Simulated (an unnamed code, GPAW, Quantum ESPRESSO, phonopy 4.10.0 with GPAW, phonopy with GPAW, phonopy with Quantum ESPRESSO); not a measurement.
# GaP: heat capacity C_V against temperature, fitted and tested on a withheld row

System: GaP, 1 Ga and 1 P in the cell, space group F-43m. Cell as run: a = 3.920, b = 3.920, c = 3.920 Å, angles 60.0, 60.0, 60.0°, 2 atoms.

Method: DFT PBE, scalar-relativistic, plane waves, GPAW PAW setups (phonopy 4.10.0 with GPAW 26.7.0). Settings shared by all rows: cutoff 600 eV, smearing width 0.01 eV, 4×4×4 k-mesh, own relaxed cell on, 2×2×2 supercell, displacement 0.03 Å, n displaced cells 2. These are harmonic frequencies at zero temperature: anharmonic shifts and linewidths and thermal expansion are left out. The q mesh stands for a supercell only 7.8 Å across, so branches between the solved wavevectors are rough.

Harmonic thermodynamic functions per atom, summed by phonopy over a mesh off the zone centre; melting is ignored.

Computed values, one withheld:

```
temperature (K)  heat capacity C_V (J/mol-atom/K)
              0                              0.00
             50                              5.15
            100                             11.28
            200                             18.98
            300                             21.90
            400                             23.14
            500                                 ?
            600                             24.11
            700                             24.33
            800                             24.47
            900                             24.57
           1000                             24.64
```

Fit the rows given and predict the heat capacity C_V at temperature = 500 K.

**Law.** At high temperature the harmonic heat capacity approaches 3R as C_V = 3R (1 − Θ²/20T² + b/T⁴), a parabola in 1/T², with Θ the second-moment Debye temperature. Only rows above 0.85 × 3R are used. In symbols, C_V = c0 + c1 w + c2 w², w = 10⁴/T², with heat capacity C_V in J/mol-atom/K.

**Fit.** Least squares on 7 rows gives c0 = 24.9448, c1 = -30.8138 and c2 = 30.7147.

```csv
temperature (K),w,computed,fit,computed − fit
300,0.11111,21.90,21.900,0.000
400,0.0625,23.14,23.139,0.001
600,0.027778,24.11,24.113,-0.003
700,0.020408,24.33,24.329,0.001
800,0.015625,24.47,24.471,-0.001
900,0.012346,24.57,24.569,0.001
1000,0.01,24.64,24.640,0.000
```

The intercept, 24.94, stands against 3R = 24.94 J/(mol K). From the linear term, Θ = √(−20 × 10⁴ c1 / c0) = 497 K.

**Prediction.** At temperature = 500 K, w = 0.04, so the law predicts 23.761 J/mol-atom/K. The computed value is 23.76 J/mol-atom/K, within one unit of its last digit of the prediction. The row lies between fitted rows, so this is an interpolation. The miss is of the size of the rounding of the printed values.

The run (GPAW, forces on displaced supercells, PBE, GaP, 2 atoms in the unit cell, k-mesh 4×4×4, supercell 2×2×2) took 4 min on 4 MPI ranks of Arm Neoverse V1, shared host.

[Host names and launcher messages were left out of these logs when they were recorded.]

[Logs are printed without paths, hosts, clocks, repeated set-up lines and the standing remarks that a program may print on its own settings, such as how far it seeks lower states.]

[Hosts, paths, dates, database ids (printed as entryN), source tags and the programs' standing remarks are cut or masked in the printed files.]

[This study's Quantum ESPRESSO runs used version 7.5.]
